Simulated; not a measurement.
## AlP (F-43m): gap on mesh against volume, fitted and tested on a withheld row

The database entry behind the starting cell differs from later determinations by our own check (0.1 to 0.3 % short, probably kX units), so it need not match the best structure at ambient conditions.

System: AlP (F-43m), 1 Al and 1 P in the cell. From the study “Phonons of AlP (F-43m) against volume”.

Method: DFT PBE, scalar-relativistic, plane waves, PAW; PAW set soft_1. Settings shared by all rows: cutoff 420 eV. Only the zone centre was solved, so an instability at another wavevector cannot show here.

Each row is one cell with its response, relaxed at fixed volume as far as symmetry leaves anything free; energies are extrapolated to zero smearing, and E0 is that at rest; shape and atoms are relaxed in each cell where symmetry leaves them free.

The table, with one value held back:

| volume (Å³/atom) | gap on mesh (eV) |
| --- | --- |
| 18.79 | 1.4120 |
| 19.208 | 1.4613 |
| 19.625 | 1.5078 |
| 20.043 | 1.5515 |
| 20.461 | 1.5927 |
| 20.669 | 1.6125 |
| 20.878 | 1.6316 |
| 21.296 | 1.6682 |
| 21.713 | ? |
| 22.131 | 1.7353 |

**Question.** What gap on mesh should the row at volume = 21.713 Å³/atom hold? Fit a suitable law to the other rows.

**Law.** While the same band edges bound the gap, it moves smoothly with the deformation; a parabola in u = ln(V/20.669) holds the slope and its change. In symbols, E_g = c0 + c1 u + c2 u², with gap on mesh in eV.

**Fit.** Least squares on 9 rows gives c0 = 1.61244, c1 = 1.92456 and c2 = -1.86779.

| volume (Å³/atom) | u | computed | fit | computed − fit |
| --- | --- | --- | --- | --- |
| 18.79 | -0.09531 | 1.4120 | 1.41204 | -0.00004 |
| 19.208 | -0.073308 | 1.4613 | 1.46132 | -0.00002 |
| 19.625 | -0.051831 | 1.5078 | 1.50767 | 0.00013 |
| 20.043 | -0.030755 | 1.5515 | 1.55148 | 0.00002 |
| 20.461 | -0.010114 | 1.5927 | 1.59278 | -0.00008 |
| 20.669 | 0 | 1.6125 | 1.61244 | 0.00006 |
| 20.878 | 0.010061 | 1.6316 | 1.63161 | -0.00001 |
| 21.296 | 0.029884 | 1.6682 | 1.66829 | -0.00009 |
| 22.131 | 0.068344 | 1.7353 | 1.73525 | 0.00005 |

The slope at u = 0 is 1.92 eV per unit of ln V, the volume deformation potential of the gap.

**Prediction.** At volume = 21.713 Å³/atom, u = 0.049276, so the law predicts 1.70274 eV. The computed value is 1.7026 eV, 0.00014 below the prediction (under 0.1 % of it). The row lies between fitted rows, so this is an interpolation. The miss is 2.1 times the rms residual of the fit, 0.00007.

Wall times in the study that this comes from, which may hold more runs than are used here (PBE, AlP, 2 atoms, cutoff 420 eV), all on 4 threads of AMD EPYC 7B13 (Zen 3), shared host:

| run | k-mesh | runs | wall time |
| --- | --- | --- | --- |
| cell relaxation | 8×8×8 | 1 | 1.5 s |
| cell relaxation | 12×12×12 | 1 | 1.4 s |
| DFPT phonons and Raman tensors | 12×12×12 | 1 | 36 s |
| SCF | 12×12×12 | 9 | 0.59 to 0.66 s each |
| DFPT phonons | 12×12×12 | 9 | 12 to 14 s each |

[Hosts, paths, dates, database ids (printed as entryN), source tags and the programs' standing remarks are cut or masked in the printed files.]
